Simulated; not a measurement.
## Te2Pd (model structure) sheet: optical absorption

A sheet has no bulk dielectric constant, so the results for Te2Pd (model structure) are given per area. The structure is a model built here, which may or may not match a known phase.

Method: DFT, PBE, plane-wave PAW, default files, scalar-relativistic, independent-particle optical response without local fields.

### 1. Starting point

The cell holds 3 atoms: 2 Te and 1 Pd. Cell: a = 4.036 Å, b = 4.036 Å, c = 29.035 Å, α = 90.0°, β = 90.0°, γ = 120.0°. All Pt replaced by Pd in a single layer of Te2Pt. Vacuum lies along c. The height across the vacuum is the one that the program set for its solve, not the one typed.

Structure file:

```cif
data_structure
_symmetry_space_group_name_H-M 'P 1'
_symmetry_Int_Tables_number 1
_cell_length_a 4.0363
_cell_length_b 4.0363
_cell_length_c 29.0351
_cell_angle_alpha 90.000
_cell_angle_beta 90.000
_cell_angle_gamma 120.000
_cell_volume 409.65
loop_
_atom_site_label
_atom_site_type_symbol
_atom_site_fract_x
_atom_site_fract_y
_atom_site_fract_z
_atom_site_occupancy
Te1 Te 0.00000 0.00000 0.36539 1
Te2 Te 0.66667 0.33333 0.27524 1
Pd3 Pd 0.33333 0.66667 0.32031 1
```

### 2. Relaxation

Spectra hang on bond lengths, so the cell is first brought to its minimum.

This step: DFT, PBE, plane-wave PAW, default files, scalar-relativistic, relaxation.

input.yaml reads:

```yaml
crystal:
  lattice:
    - [4.03627913, 0.0, 0.0]
    - [-2.01813956, 3.49552026, 0.0]
    - [0.0, 0.0, 18.6005]
  atoms:
    - { symbol: Te, position: [0.0, 0.0, 0.57036214] }
    - { symbol: Te, position: [0.66666667, 0.33333333, 0.42963786] }
    - { symbol: Pd, position: [0.33333333, 0.66666667, 0.5] }
  periodic: [true, true, false]
kpoints:
  mp_grid: { grid: [8, 8, 1] }
scf:
  occupations: { method: fermi_dirac, width: 0.05 }
hamiltonian:
  xc: pbe
  pseudopotentials: { kind: paw }
output:
  forces: true
  stress: true
relax:
  f_tol: 0.02
  max_steps: 50
  cell: {}
```

Started as:

```console
$ dft run input.yaml --threads 4 --pin off --max-ram 8192MiB --backend cpu --events-out ev --progress --plain --runs-dir out
```

Numbers of over 12 decimals in the logs are rounded to 6 here.

The program printed:

```text
Warning: crystal.periodic: the lattice vector that does not repeat stood 0.000° off the slab's normal, 18.601 Å along it as the deck builds it. The run solves the slab on a vector along the normal, 29.035 Å long, with every atom where it was (on the deck's vector they left 15.98 Å outside them, and the widest stretch free of ions among them is 1.31 Å). A fractional position that the run reports is one of the run's ce [...]
crystal.periodic: the lattice vector that does not repeat stood 0.000° off the slab's normal, 18.601 Å along it as the deck builds it. The run solves the slab on a vector along the normal, 29.035 Å long, with every atom where it was (on the deck's vector they left 15.98 Å outside them, and the widest stretch free of ions among them is 1.31 Å). A fractional position that the run reports is one of the run's cell, which [...]
Engine: dft, x86_64-unknown-linux-gnu
Pseudopotentials: kind: paw
Pseudopotential: Te, paw, valence charge 16, recommended cutoff 420 eV (normal), Te.paw
Pseudopotential: Pd, paw, valence charge 18, recommended cutoff 420 eV (normal), Pd.paw
Functional definition: PBE
  parameter kappa = 0.804
  parameter beta = 0.066725
  exchange = pbe_x(kappa = kappa, mu = beta*pi^2/3)
  correlation = pbe_c(beta = beta)
Crystal: 3 atoms, lattice volume = 409.653 Å³
Basis set: ecut = 420 eV, 8065 PW (Γ), exchange–correlation on 54×54×400 points (8 copies of the dense FFT grid, shifted against one another)
Bands: 30, of which v1, the nominal top of the filled ones, is band 25 counted from 1 (24 counted from 0)
Symmetry: 12 space group operations
Space group: P-3m1 (ITA 164), of the structure as read, at distance tolerance 7.4e-5 Å
k-points: 10 of 64
Non-local potential: Te, projectors of the file, l = 0: 2, l = 1: 2, l = 2: 2, l = 3: 2
Non-local potential: Pd, projectors of the file, l = 0: 2, l = 1: 2, l = 2: 2, l = 3: 1
PAW form: soft (Blöchl's): semilocal exchange-correlation on the pseudo side does not see the compensation charge
PAW one-centre angular grid: Te, 590 points (default); XC on 64 Gauss nodes
PAW one-centre angular grid: Pd, 590 points (default); XC on 64 Gauss nodes
Initial density: superposition of atomic densities (neutral atoms: chi_scale 0, normalization atom), corrected by the library's trained network
Initial wavefunctions: pseudopotential atomic-orbital guess
Functional: x = pbe(κ = 0.804, μ = 0.219515), c = pbe(β = 0.066725)
SCF iter   1: F=—  HF=-20933.460188 eV  |F-HF|=—  |Δ(HF+E_count)|=         —  Δρ=1.63e-3  dr2=1.99e-2  ethr=1.77e-3  ⟨swp⟩=16.1  Hψ=2269  notcnv=0
preconditioner: auto → Resta (q_TF=auto, 1.922 Å⁻¹)  ε∞=2.1  [insulator: Δε(μ)=0.461 eV  Ē_g=8.205 eV  σ=0.050 eV  W_gap=0.98  n_scr=58 (ndim 8)  ℏωp=8.6 eV  f_vac=0.772  D(μ)=0.09/eV (n_scr^D=0)  ε∞_Penn≈2.1  vacuum switching on, ρ_ref=4.9e-3 e/Å³]
SCF iter   2: F=—  HF=-20933.462352 eV  |F-HF|=—  |Δ(HF+E_count)|=   2.16e-3  Δρ=2.15e-3  dr2=3.36e-2  ethr=3.98e-5  ⟨swp⟩=3.5  Hψ=837  notcnv=0  defer=1
preconditioner: auto → LDOS  [insulator: Δε(μ)=0.407 eV  Ē_g=8.279 eV  σ=0.050 eV  W_gap=0.97  n_scr=58 (ndim 8)  ℏωp=8.6 eV  f_vac=0.772  D(μ)=0.15/eV (n_scr^D=2)  ε∞_Penn≈2.1  β→1.0]
SCF iter   3: F=—  HF=-20933.457929 eV  |F-HF|=—  |Δ(HF+E_count)|=   4.42e-3  Δρ=3.45e-4  dr2=5.74e-4  ethr=3.98e-5  ⟨swp⟩=2.9  Hψ=517  notcnv=0  defer=1
SCF iter   4: F=—  HF=-20933.457800 eV  |F-HF|=—  |Δ(HF+E_count)|=   1.30e-4  Δρ=1.95e-4  dr2=1.84e-4  ethr=1.15e-6  ⟨swp⟩=3.5  Hψ=676  notcnv=0  defer=1
SCF iter   5: F=—  HF=-20933.457758 eV  |F-HF|=—  |Δ(HF+E_count)|=   4.12e-5  Δρ=6.65e-5  dr2=1.83e-5  ethr=3.68e-7  ⟨swp⟩=3.1  Hψ=593  notcnv=0  defer=1
SCF iter   6: F=—  HF=-20933.457717 eV  |F-HF|=—  |Δ(HF+E_count)|=   4.13e-5  Δρ=1.17e-5  dr2=6.54e-7  ethr=3.67e-8  ⟨swp⟩=2.5  Hψ=589  notcnv=0  defer=1
SCF iter   7: F=-20933.457717 eV  HF=-20933.457717 eV  |F-HF|=5.21e-8  |Δ(HF+E_count)|=   1.18e-7  Δρ=4.66e-6  dr2=8.31e-8  ethr=2.00e-10  ⟨swp⟩=7.9  Hψ=1403  notcnv=0
SCF 1 converged in 7 iterations: F = -20933.457717 eV  dr2 = 8.31e-8
  greatest PAW one-centre occupation: 0.999 electrons in one spin orbital (limit 2), on the Pd atom at site 2 (counted from 0), in its partial waves of l = 0
relax step   1: F+E_penalty+E_count = -20933.45771682 eV  Δ(F+E_penalty+E_count) = +0.000e0 eV  max|allowed force component| = 5.922e-1 eV/Å  Δτ_max = 0.0000 Å  P = +1.394 N/m  Ω = 409.653 Å³  fix = [c, alpha, beta]  reactions: c +0.000 N/m  (7 SCF iters, dr2 threshold 1.00e-7 eV, accepted)
Crystal: 3 atoms, lattice volume = 408.978 Å³
Initial density: handed on by an earlier stage of this run
Initial wavefunctions: those handed on with the density
iter 1 solved again at ethr=6.20e-5 eV; its pass at ethr=3.10e-3 eV (dr2=3.10e-2 eV) is discarded
SCF iter   1: F=—  HF=-20933.379355 eV  |F-HF|=—  |Δ(HF+E_count)|=         —  Δρ=3.92e-3  dr2=3.27e-2  ethr=6.20e-5  ⟨swp⟩=2.9  Hψ=2072  notcnv=0
preconditioner: auto → LDOS  [insulator: Δε(μ)=0.191 eV  Ē_g=7.763 eV  σ=0.050 eV  W_gap=0.66  n_scr=58 (ndim 8)  ℏωp=8.6 eV  f_vac=0.757  D(μ)=1.30/eV (n_scr^D=6)  ε∞_Penn≈2.2  β→1.0]
SCF iter   2: F=—  HF=-20933.382852 eV  |F-HF|=—  |Δ(HF+E_count)|=   3.50e-3  Δρ=1.76e-3  dr2=2.62e-2  ethr=6.20e-5  ⟨swp⟩=3.3  Hψ=669  notcnv=0
SCF iter   3: F=—  HF=-20933.378259 eV  |F-HF|=—  |Δ(HF+E_count)|=   4.59e-3  Δρ=5.35e-4  dr2=2.52e-3  ethr=5.23e-5  ⟨swp⟩=3.4  Hψ=670  notcnv=0
SCF iter   4: F=—  HF=-20933.378176 eV  |F-HF|=—  |Δ(HF+E_count)|=   8.28e-5  Δρ=1.81e-4  dr2=1.57e-4  ethr=5.05e-6  ⟨swp⟩=2.5  Hψ=570  notcnv=0  defer=1
SCF iter   5: F=—  HF=-20933.378179 eV  |F-HF|=—  |Δ(HF+E_count)|=   3.22e-6  Δρ=3.22e-5  dr2=7.88e-6  ethr=3.14e-7  ⟨swp⟩=3.6  Hψ=693  notcnv=0  defer=1
SCF iter   6: F=—  HF=-20933.378183 eV  |F-HF|=—  |Δ(HF+E_count)|=   4.16e-6  Δρ=1.32e-5  dr2=7.26e-7  ethr=1.58e-8  ⟨swp⟩=3.7  Hψ=716  notcnv=0  defer=1
SCF iter   7: F=-20933.378185 eV  HF=-20933.378184 eV  |F-HF|=4.45e-7  |Δ(HF+E_count)|=   9.35e-7  Δρ=2.37e-6  dr2=2.76e-8  ethr=6.00e-10  ⟨swp⟩=6.4  Hψ=1174  notcnv=0
SCF 2 converged in 7 iterations: F = -20933.378185 eV  dr2 = 2.76e-8
relax step   2: F+E_penalty+E_count = -20933.37818488 eV  Δ(F+E_penalty+E_count) = +7.953e-2 eV  max|allowed force component| = 8.673e-1 eV/Å  Δτ_max = 0.1949 Å  P = -2.509 N/m  Ω = 408.978 Å³  energy of the carried Pulay correction = +2.997e-5 eV  fix = [c, alpha, beta]  (7 SCF iters, dr2 threshold 3.00e-7 eV, rejected (line search))
Crystal: 3 atoms, lattice volume = 408.038 Å³
Basis set: ecut = 420 eV, 8017 PW (Γ), exchange–correlation on 54×54×400 points (8 copies of the dense FFT grid, shifted against one another)
iter 1 solved again at ethr=3.94e-5 eV; its pass at ethr=3.10e-3 eV (dr2=1.97e-2 eV) is discarded
SCF iter   1: F=—  HF=-20933.496646 eV  |F-HF|=—  |Δ(HF+E_count)|=         —  Δρ=2.31e-3  dr2=1.33e-2  ethr=3.94e-5  ⟨swp⟩=2.4  Hψ=1862  notcnv=0
preconditioner: auto → LDOS  [insulator: Δε(μ)=0.295 eV  Ē_g=8.036 eV  σ=0.050 eV  W_gap=0.87  n_scr=58 (ndim 8)  ℏωp=8.6 eV  f_vac=0.766  D(μ)=0.27/eV (n_scr^D=2)  ε∞_Penn≈2.2  β→1.0]
SCF iter   2: F=—  HF=-20933.498023 eV  |F-HF|=—  |Δ(HF+E_count)|=   1.38e-3  Δρ=1.53e-3  dr2=1.86e-2  ethr=2.66e-5  ⟨swp⟩=3.2  Hψ=702  notcnv=0
SCF iter   3: F=—  HF=-20933.495336 eV  |F-HF|=—  |Δ(HF+E_count)|=   2.69e-3  Δρ=5.70e-4  dr2=2.18e-3  ethr=2.66e-5  ⟨swp⟩=3.8  Hψ=726  notcnv=0
SCF iter   4: F=—  HF=-20933.495149 eV  |F-HF|=—  |Δ(HF+E_count)|=   1.86e-4  Δρ=8.10e-5  dr2=5.87e-5  ethr=4.35e-6  ⟨swp⟩=2.6  Hψ=462  notcnv=0
SCF iter   5: F=—  HF=-20933.495159 eV  |F-HF|=—  |Δ(HF+E_count)|=   9.49e-6  Δρ=4.95e-5  dr2=1.16e-5  ethr=1.17e-7  ⟨swp⟩=3.6  Hψ=701  notcnv=0
SCF iter   6: F=—  HF=-20933.495162 eV  |F-HF|=—  |Δ(HF+E_count)|=   3.01e-6  Δρ=1.10e-5  dr2=6.30e-7  ethr=2.33e-8  ⟨swp⟩=2.4  Hψ=435  notcnv=0
SCF iter   7: F=—  HF=-20933.495130 eV  |F-HF|=—  |Δ(HF+E_count)|=   3.18e-5  Δρ=2.55e-6  dr2=2.15e-8  ethr=1.26e-9  ⟨swp⟩=3.0  Hψ=675  notcnv=0
SCF iter   8: F=—  HF=-20933.495130 eV  |F-HF|=—  |Δ(HF+E_count)|=   3.81e-8  Δρ=3.45e-7  dr2=4.23e-10  ethr=4.31e-11  ⟨swp⟩=4.0  Hψ=753  notcnv=0
SCF iter   9: F=—  HF=-20933.495130 eV  |F-HF|=—  |Δ(HF+E_count)|=   4.05e-9  Δρ=9.40e-8  dr2=3.82e-11  ethr=1.00e-12  ⟨swp⟩=3.1  Hψ=630  notcnv=0
SCF iter  10: F=-20933.495130 eV  HF=-20933.495130 eV  |F-HF|=4.73e-11  |Δ(HF+E_count)|=  9.53e-10  Δρ=3.11e-8  dr2=3.62e-12  ethr=1.00e-12  ⟨swp⟩=9.2  Hψ=1682  notcnv=0
SCF 3 converged in 10 iterations: F = -20933.495130 eV  dr2 = 3.62e-12
relax step   3: F+E_penalty+E_count = -20933.49513009 eV  Δ(F+E_penalty+E_count) = -3.741e-2 eV  max|allowed force component| = 1.009e-1 eV/Å  Δτ_max = 0.0830 Å  P = -0.286 N/m  Ω = 408.038 Å³  energy of the carried Pulay correction = +7.183e-5 eV  fix = [c, alpha, beta]  reactions: c -0.000 N/m  (10 SCF iters, accepted)
[...]
relax step   4: F+E_penalty+E_count = -20933.49638265 eV  Δ(F+E_penalty+E_count) = -1.253e-3 eV  max|allowed force component| = 8.062e-3 eV/Å  Δτ_max = 0.0112 Å  P = -0.039 N/m  Ω = 407.972 Å³  energy of the carried Pulay correction = +7.479e-5 eV  fix = [c, alpha, beta]  reactions: c -0.000 N/m  (5 SCF iters, dr2 threshold 3.00e-7 eV, accepted)
Initial wavefunctions: pseudopotential atomic-orbital guess (no wavefunctions were taken with the density)
iter 1 solved again at ethr=1.88e-6 eV; its pass at ethr=3.10e-3 eV (dr2=9.38e-4 eV) is discarded
SCF iter   1: F=—  HF=-20933.496314 eV  |F-HF|=—  |Δ(HF+E_count)|=         —  Δρ=7.75e-6  dr2=2.36e-7  ethr=1.88e-6  ⟨swp⟩=5.4  Hψ=3132  notcnv=0
eigensolver tolerance schedule: the retry pair's looser diagonalisation over-reported the residual by 3975.74 of it (diagonalisation noise at an unbounded share of the residual, at the tolerance the schedule requests for it); recorded, not acted on — ethr = c·dr2/N_el stays at c = 1.0e-1
preconditioner: auto → LDOS  [insulator: Δε(μ)=0.320 eV  Ē_g=8.080 eV  σ=0.050 eV  W_gap=0.89  n_scr=58 (ndim 8)  ℏωp=8.6 eV  f_vac=0.767  D(μ)=0.23/eV (n_scr^D=2)  ε∞_Penn≈2.1  β→1.0]
SCF iter   2: F=—  HF=-20933.496311 eV  |F-HF|=—  |Δ(HF+E_count)|=   2.92e-6  Δρ=1.43e-5  dr2=9.97e-7  ethr=4.72e-10  ⟨swp⟩=5.1  Hψ=1007  notcnv=0
SCF iter   3: F=—  HF=-20933.496311 eV  |F-HF|=—  |Δ(HF+E_count)|=   8.39e-8  Δρ=2.06e-6  dr2=7.61e-9  ethr=4.72e-10  ⟨swp⟩=2.2  Hψ=546  notcnv=0
SCF iter   4: F=—  HF=-20933.496311 eV  |F-HF|=—  |Δ(HF+E_count)|=   2.93e-9  Δρ=6.06e-7  dr2=1.41e-9  ethr=1.52e-11  ⟨swp⟩=3.0  Hψ=620  notcnv=0
SCF iter   5: F=—  HF=-20933.496311 eV  |F-HF|=—  |Δ(HF+E_count)|=   2.42e-9  Δρ=2.01e-7  dr2=2.55e-10  ethr=2.82e-12  ⟨swp⟩=4.0  Hψ=742  notcnv=0
SCF iter   6: F=-20933.496311 eV  HF=-20933.496311 eV  |F-HF|=5.82e-11  |Δ(HF+E_count)|=  1.53e-10  Δρ=5.78e-8  dr2=1.53e-11  ethr=1.00e-12  ⟨swp⟩=7.9  Hψ=2069  notcnv=0
SCF 5 converged in 6 iterations: F = -20933.496311 eV  dr2 = 1.53e-11
relax step   5: F+E_penalty+E_count = -20933.49631088 eV  Δ(F+E_penalty+E_count) = +7.177e-5 eV  max|allowed force component| = 8.044e-3 eV/Å  Δτ_max = 0.0000 Å  P = -0.039 N/m  Ω = 407.972 Å³  fix = [c, alpha, beta]  reactions: c -0.000 N/m  stress off target by 3.94e-2 N/m on what of the cell is left free  SCF on the basis re-selected at this cell (its energy is not comparable with the rows above)  (6 SCF iters)
basis re-selected at this cell: Δ(F+E_penalty+E_count) = +7.177e-5 eV, ΔP = +0.000 N/m vs the last step (what re-selecting the basis moved, of the pressure what is left beyond the Pulay correction that the steps carried, after the strain that the cell walked since its last selection, with what the two solves' SCF thresholds leave and, on support functions, any second-order correction that the steps lacked; it is no m [...]
SCF converged after 6 iterations
Free energy (F): -20933.496311 eV
Harris-Foulkes:  -20933.496311 eV  (|F-HF|=5.82e-11)
Internal energy: -20933.493649 eV  (E = F + TS)
E sigma→0 (E₀):  -20933.494980 eV
Entropy (-TS):   -0.002662 eV (-0.887 meV/atom)
Fermi energy:    -4.505375 eV
--- Per-component energies (eV) ---
  E_band       = -1549.711647
  E_kinetic    = 873.227039
  E_local      = -99301.272485  (includes V_loc(G=0)·N_el)
  E_nonlocal   = -404.565696
  E_hartree    = 49395.524905
  E_xc         = -416.661904
  E_vxc        = -419.066312  (∫ρ·V_xc dr)
  E_paw        = -13074.677824  (= ΣΔE_a)
  E_vpaw       = -1089.083793  (= ΣTr[D̂ρ^β])
  E_aug_tail   = -0.000172  (compensation charges beyond the density's cutoff)
  E_ewald      = 41994.932488
  E_smearing   = -0.002662  (= −TS)
  E_closure    = 0.000000  (closes the sum)
  Σ components = -20933.496311   (vs F -20933.496311, Δ=0.00e0)
--- Forces (eV/Å), atoms counted from 1 ---
  atom   1  Te     0.00000000     0.00000000    -0.00804430
  atom   2  Te    -0.00000000     0.00000000     0.00804430
  atom   3  Pd     0.00000000     0.00000000     0.00000000
  max |Σ_I F_I| component: 1.73e-18 eV/Å
--- 2D stress c σ (N/m, compression-positive) ---
       -0.039383       0.000000       0.000000
        0.000000      -0.039383      -0.000000
        0.000000      -0.000000      -0.000000
  P = ½ c Tr σ = -0.0394 N/m
--- Relaxed structure (4 steps of the walk, 3 accepted, 1 SCFs on fresh bases) ---
  F+E_penalty+E_count = -20933.49631088 eV   max|allowed force component| = 8.044e-3 eV/Å   (the final SCF, on the basis selected at the relaxed cell)
  cell:  # Å, volume = 407.9720 Å³
    - [4.027989, -2.8808224408096205e-9, 0]
    - [-2.013995, 3.488341, 0]
    - [0, 0, 29.03508394028]
  atoms:
    - { symbol: Te, position: [-2.78387222171029e-19, -3.8028401757460645e-19, 0.367860] }
    - { symbol: Te, position: [0.666667, 0.333333, 0.272761] }
    - { symbol: Pd, position: [0.333333, 0.666667, 0.320311] }
```

The job ended after 15 s (4 threads of AMD EPYC 7R43, shared host; peak memory 0.78 GiB; 51 s of CPU time).

With the open boundary the program solves in a cell lengthened to 29.0 Å along the normal; volumes below are of that cell.

Relaxation path:

| step | energy less that of the first step (eV) | largest force component (eV/Å) | volume (Å³) |
| --- | --- | --- | --- |
| 1 | 0.0000 | 0.5922 | 409.65 |
| 2 | 0.0795 | 0.8673 | 408.98 |
| 3 | -0.0374 | 0.1009 | 408.04 |
| 4 | -0.0387 | 0.0081 | 407.97 |
| 5* | -0.0386 | 0.0080 | 407.97 |

Relaxation steps marked * repeat the geometry before them on a plane-wave basis chosen anew for their cell, so energy and pressure can jump there. Relaxation step 2 was tried and not accepted.

Forces are held to the 12 operations that the run works with; a distortion that breaks them can't arise in this run.

| cell as run | before | after | change |
| --- | --- | --- | --- |
| a (Å) | 4.036 | 4.028 | -0.2 % |
| b (Å) | 4.036 | 4.028 | -0.2 % |

The atoms that moved most (Å, along periodic axes as changes of fractional coordinates times the final cell, across vacuum about the mean position):

| atom | dx | dy | dz | length |
| --- | --- | --- | --- | --- |
| Te1 | 0.000 | 0.000 | 0.072 | 0.072 |
| Te2 | 0.000 | 0.000 | -0.072 | 0.072 |

Final coordinates:

```xyz
3
Lattice="4.0280 0.0000 0.0000 -2.0140 3.4883 0.0000 0.0000 0.0000 29.0351" Properties=species:S:1:pos:R:3
Te    0.0000    0.0000   10.6809
Te    2.0140    1.1628    7.9196
Pd    0.0000    2.3256    9.3003
```

The relaxation ends with a largest force component of 0.0080 eV/Å.

(Continued in part 2 of 2.)

[Logs are printed without paths, hosts, clocks, repeated set-up lines and the standing remarks that a program may print on its own settings, such as how far it seeks lower states.]

[Hosts, paths, dates, database ids (printed as entryN), source tags and the programs' standing remarks are cut or masked in the printed files.]
